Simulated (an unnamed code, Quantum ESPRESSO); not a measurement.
## Dysprosium (P6_3/mmc): zone-centre phonons

Which modes does Dysprosium (P6_3/mmc) have at the zone centre?

Method: DFT PBE, scalar-relativistic, plane waves, PseudoDojo norm-conserving, 4f in core pseudopotentials, in Quantum ESPRESSO 7.5.

Most raw output is cut from this account.

## 1. Set-up

It takes space group P6_3/mmc (No. 194, hexagonal). The conventional cell has a = 3.590 Å, b = 3.590 Å, c = 5.647 Å, α = 90.00°, β = 90.00°, γ = 120.00°. Dy has 12 Dy at 3.50 to 3.59 Å nearest.

## 2. A probe with smearing

A cheap run with smearing and empty bands tells whether the crystal has a gap, which decides between fixed occupations and smearing later on.

probe.in reads:

```
&control
   calculation = 'scf'
   prefix = 'x'
   outdir = './tmp'
   pseudo_dir = './pseudo'
   tprnfor = .true.
   tstress = .true.
   verbosity = 'high'
/
&system
   ibrav = 4
   celldm(1) = 6.78468371
   celldm(3) = 1.57298833
   nat = 2
   ntyp = 1
   ecutwfc = 46.0
   occupations = 'smearing'
   smearing = 'gaussian'
   degauss = 0.01
/
&electrons
   conv_thr = 1.0d-07
   mixing_beta = 0.7
   electron_maxstep = 100
/
ATOMIC_SPECIES
 Dy    162.5000  Dy.upf
ATOMIC_POSITIONS crystal
 Dy     0.333333330   0.666666670   0.250000000
 Dy     0.666666670   0.333333330   0.750000000
K_POINTS automatic
 6 6 4 0 0 0
```

The run is started by

```bash
OMP_NUM_THREADS=1 mpirun -n 2 pw.x -nk 2 -in probe.in > probe.out
```

Read from the output:

- volume per atom: 31.52 Å³
- pressure: -0.006333 GPa
- gap on the k-mesh: 0 eV

No gap opens on this mesh, so smearing is kept; the start stands at -0.0063 GPa.

## 3. Relaxing the cell and atoms

The relaxation runs at a cutoff a fifth above that of the response, since stress converges more slowly with the basis than frequencies do. Forces and stress are brought to rest with tight thresholds.

relax.in reads:

```
&control
   calculation = 'vc-relax'
   prefix = 'x'
   outdir = './tmp'
   pseudo_dir = './pseudo'
   tprnfor = .true.
   tstress = .true.
   forc_conv_thr = 2.0d-05
   etot_conv_thr = 1.0d-07
   nstep = 40
/
&system
   ibrav = 4
   celldm(1) = 6.78468371
   celldm(3) = 1.57298833
   nat = 2
   ntyp = 1
   ecutwfc = 55
   occupations = 'smearing'
   smearing = 'mv'
   degauss = 0.02
/
&electrons
   conv_thr = 1.0d-11
   mixing_beta = 0.7
   electron_maxstep = 100
/
&ions
/
&cell
   press_conv_thr = 0.2
/
ATOMIC_SPECIES
 Dy    162.5000  Dy.upf
ATOMIC_POSITIONS crystal
 Dy     0.333333330   0.666666670   0.250000000
 Dy     0.666666670   0.333333330   0.750000000
K_POINTS automatic
 12 12 6 0 0 0
```

The run is started by

```bash
OMP_NUM_THREADS=1 mpirun -n 2 pw.x -nk 2 -in relax.in > relax.out
```

The steps of the relaxation:

```csv
step,energy less that of the first step (eV),largest force (eV/Å),pressure (GPa),volume (Å³)
1,0.0000,0.0000,-0.09,63.04
2,-0.0001,0.0000,-0.07,63.01
3,-0.0002,0.0000,-0.05,62.98
4,-0.0003,0.0000,-0.02,62.95
5,-0.0004,0.0000,0.01,62.89
6,-0.0005,0.0000,0.04,62.86
7,-0.0005,0.0000,0.04,62.87
8,-0.0005,0.0000,0.02,62.89
9,-0.0005,0.0000,0.00,62.93
10,-0.0005,0.0000,0.00,62.93
11,-0.0005,0.0000,0.00,62.93
```

```csv
"conventional cell, symmetrised",before,after,change
a (Å),3.590,3.597,+0.2 %
b (Å),3.590,3.597,+0.2 %
c (Å),5.647,5.615,-0.6 %
volume (Å³/atom),31.52,31.46,-0.2 %
```

Final coordinates:

```
CELL_PARAMETERS angstrom
3.59715 0.00000 0.00000
-1.79858 3.11523 0.00000
0.00000 0.00000 5.61534
ATOMIC_POSITIONS crystal
Dy 0.33333 0.66667 0.25000
Dy 0.66667 0.33333 0.75000
```

The last row of the table of steps is pw.x's closing run on a basis chosen anew for the final cell, so its energy can jump.

Numbers from this step:

```
volume per atom : 31.46 Å³
pressure        : 3.33e-4 GPa
```

## 4. Self-consistent run for the response

The response is built on this ground state, so it is converged far tighter than an energy would need. Smearing stays on, as the first look found no gap above 0.3 eV.

scf.in reads:

```
&control
   calculation = 'scf'
   prefix = 'x'
   outdir = './tmp'
   pseudo_dir = './pseudo'
   tprnfor = .true.
   tstress = .true.
/
&system
   ibrav = 4
   celldm(1) = 6.79763287
   celldm(3) = 1.56105104
   nat = 2
   ntyp = 1
   ecutwfc = 46.0
   occupations = 'smearing'
   smearing = 'mv'
   degauss = 0.02
/
&electrons
   conv_thr = 1.0d-12
   mixing_beta = 0.7
   electron_maxstep = 100
/
ATOMIC_SPECIES
 Dy    162.5000  Dy.upf
ATOMIC_POSITIONS crystal
 Dy     0.333333333   0.666666667   0.250000000
 Dy     0.666666667   0.333333333   0.750000000
K_POINTS automatic
 12 12 6 0 0 0
```

The run is started by

```bash
OMP_NUM_THREADS=1 mpirun -n 2 pw.x -nk 2 -in scf.in > scf.out
```

Numbers from this step:

* pressure: -0.1163 GPa

The cell stands at -0.12 GPa, close enough for phonons.

## 5. Zone-centre response

At q = 0 one unit cell holds all displacements; symmetry groups them into irreducible representations that are solved one by one. With smeared occupations no response to a homogeneous field can be asked.

ph.in reads:

```
phonons
&inputph
   prefix = 'x'
   outdir = './tmp'
   fildyn = 'g.dyn'
   tr2_ph = 1.0d-18
   alpha_mix(1) = 0.4
   nmix_ph = 8
/
0.000000000000 0.000000000000 0.000000000000
```

The run is started by

```bash
OMP_NUM_THREADS=1 mpirun -n 2 ph.x -nk 2 -in ph.in > ph.out
```

Numbers from this step:

| Quantity | Value |
| --- | --- |
| largest acoustic frequency at the zone centre before the sum rule | 0.4 cm⁻¹ |
| highest optical zone-centre mode (no LO-TO term) | 111.5 cm⁻¹ |
| lowest optical zone-centre mode | 65.88 cm⁻¹ |

The acoustic modes at Γ come out as far as 0.4 cm⁻¹ from zero, where they should vanish, a small numerical error.

## 6. Zone-centre analysis

A rigid shift of the crystal must cost nothing, but grids and finite bases break this; the acoustic sum rule is imposed before the matrix is diagonalised again.

dynmat.in reads:

```
&input
   fildyn = 'g.dyn'
   asr = 'crystal'
   fileig = 'dynmat.eig'
/
```

The run is started by

```bash
dynmat.x -in dynmat.in > dynmat.out
```

Unit eigenvectors of the mass-weighted matrix after the sum rule; no LO-TO term. Modes at Γ:

```csv
mode,frequency (cm⁻¹),symmetry
1,0.0,acoustic
2,0.0,acoustic
3,0.0,acoustic
4,65.9,E2g
5,65.9,E2g
6,111.5,B1g
```

Displacements in mode 4 (65.9 cm⁻¹), the largest set to 1:
```
Dy1 -0.37  1.00  0.00
Dy2  0.37 -1.00  0.00
```

Displacements in mode 6 (111.5 cm⁻¹), the largest set to 1:
```
Dy1  0.00  0.00  1.00
Dy2  0.00  0.00 -1.00
```

The rule moves no optical mode by more than 0.1 cm⁻¹.

## 7. Sum rules set otherwise (asr no)

Without the rule the raw error of the acoustic modes shows.

dynmat.in reads:

```
&input
   fildyn = 'g.dyn'
   asr = 'no'
   fileig = 'dynmat.eig'
/
```

The run is started by

```bash
dynmat.x -in dynmat.in > dynmat.out
```

Zone-centre frequencies as printed; negative means imaginary. Modes:

```csv
mode,frequency (cm⁻¹)
1,0.32
2,0.32
3,0.4
4,65.88
5,65.88
6,111.5
```

Against the first rule no mode moves by more than 0.5 cm⁻¹.

## 8. Sum rules set otherwise: a sum rule for molecules or wires on a crystal

This rule also removes rotations, which suits molecules and not a crystal; it is tried to see the harm.

dynmat.in reads:

```
&input
   fildyn = 'g.dyn'
   asr = 'zero-dim'
   fileig = 'dynmat.eig'
/
```

The run is started by

```bash
dynmat.x -in dynmat.in > dynmat.out
```

The run ended normally, but on settings that are not sound.

The fault: a sum rule for molecules or wires on a crystal; 2 optical modes are projected out to zero frequency, as if they were rotations.

For a crystal the rule has to be 'simple' or 'crystal'.

Zone-centre frequencies as printed; negative means imaginary. Modes:

```csv
mode,frequency (cm⁻¹)
1,0
2,0
3,0
4,0
5,0
6,97.82
```

## 9. A second program

The same cell goes through another code at the same cutoff. The potentials differ. Its k mesh is centred on Γ.

This step: DFT PBE, scalar-relativistic, plane waves, norm-conserving pseudopotentials, 4f in core (unnamed code).

input.yaml reads:

```yaml
crystal:
  lattice:
    - [3.5971524032, 0.0, 0.0]
    - [-1.7985762025, 3.115225362, 0.0]
    - [0.0, 0.0, 5.6153385178]
  atoms:
    - { symbol: Dy, position: [0.3333333333, 0.6666666667, 0.25] }
    - { symbol: Dy, position: [0.6666666667, 0.3333333333, 0.75] }
kpoints:
  mp_grid: { grid: [12, 12, 6] }
hamiltonian:
  xc: pbe
  pseudopotentials:
    kind: nc
    paw: { Dy: "pseudopotentials/pbe/nc/lanthanide_3plus/Dy.nc.paw" }
    accuracy: standard
scf:
  occupations: { method: cold, width: 0.27211 }
output:
  eigenvalues: true
basis:
  ecutwfc: 625.862
phonons:
  method: dfpt
```

The run is started by

```bash
dft run input.yaml --threads 2 --pin off --max-ram 4096MiB --backend cpu --events-out ev --progress --plain --runs-dir out
```

Elapsed: 44 s, on 2 threads; peak memory 0.96 GiB; 84 s of CPU time.

This step gave:

| Quantity | Value |
| --- | --- |
| sum-rule residual before enforcement | 2.89e-5 eV/Å² |
| highest optical zone-centre mode (no LO-TO term) | 110.7 cm⁻¹ |
| lowest optical zone-centre mode | 65.63 cm⁻¹ |

## 10. The two compared: QE PseudoDojo and the unnamed code, PseudoDojo

Worked out from the results:

| Property | Result |
| --- | --- |
| root-mean-square difference | 0.47 cm⁻¹ |
| largest difference | 0.74 cm⁻¹ |

Frequencies side by side, by row:

```csv
q (reciprocal lattice),mode,QE PseudoDojo (cm⁻¹),"unnamed code, PseudoDojo (cm⁻¹)"
0 0 0,1,0,0
0 0 0,2,0,0
0 0 0,3,0,0
0 0 0,4,65.88,65.63
0 0 0,5,65.88,65.63
0 0 0,6,111.5,110.7
```

At the zone centre the largest difference (acoustic modes at Γ apart) is 0.7 % of the highest mode.

## 11. Summary of results

| Property | Result |
| --- | --- |
| space group after relaxation | P6_3/mmc |
| volume per atom | 31.5 Å³ |
| highest optical zone-centre mode (no LO-TO term) | 111.5 cm⁻¹ |
| lowest optical zone-centre mode | 65.9 cm⁻¹ |
| imaginary optical modes at the zone centre (no q mesh in this session) | none |
| largest difference from the unnamed code, PseudoDojo | 0.74 cm⁻¹ |

At the PBE level the optical modes of Dysprosium (P6_3/mmc) at the zone centre run from 66 to 111 cm⁻¹. QE PseudoDojo and the unnamed code, PseudoDojo agree to 0.74 cm⁻¹ (0.7 % of the highest mode compared) on all solved modes but the acoustic ones at Γ. These are harmonic frequencies at zero temperature: anharmonic shifts and linewidths and thermal expansion are left out. Spin-orbit coupling is left out, which can matter for the heavy elements here. In a metal the frequencies hang on the k mesh and the smearing, most of all near Kohn anomalies. The 4f electrons are frozen in the core as for a trivalent ion, so their moments and any magnetic order are left out.

[Host names and launcher messages were left out of these logs when they were recorded.]

[Logs are printed without paths, hosts, clocks, repeated set-up lines and the standing remarks that a program may print on its own settings, such as how far it seeks lower states.]

[Hosts, paths, dates, database ids (printed as entryN), source tags and the programs' standing remarks are cut or masked in the printed files.]
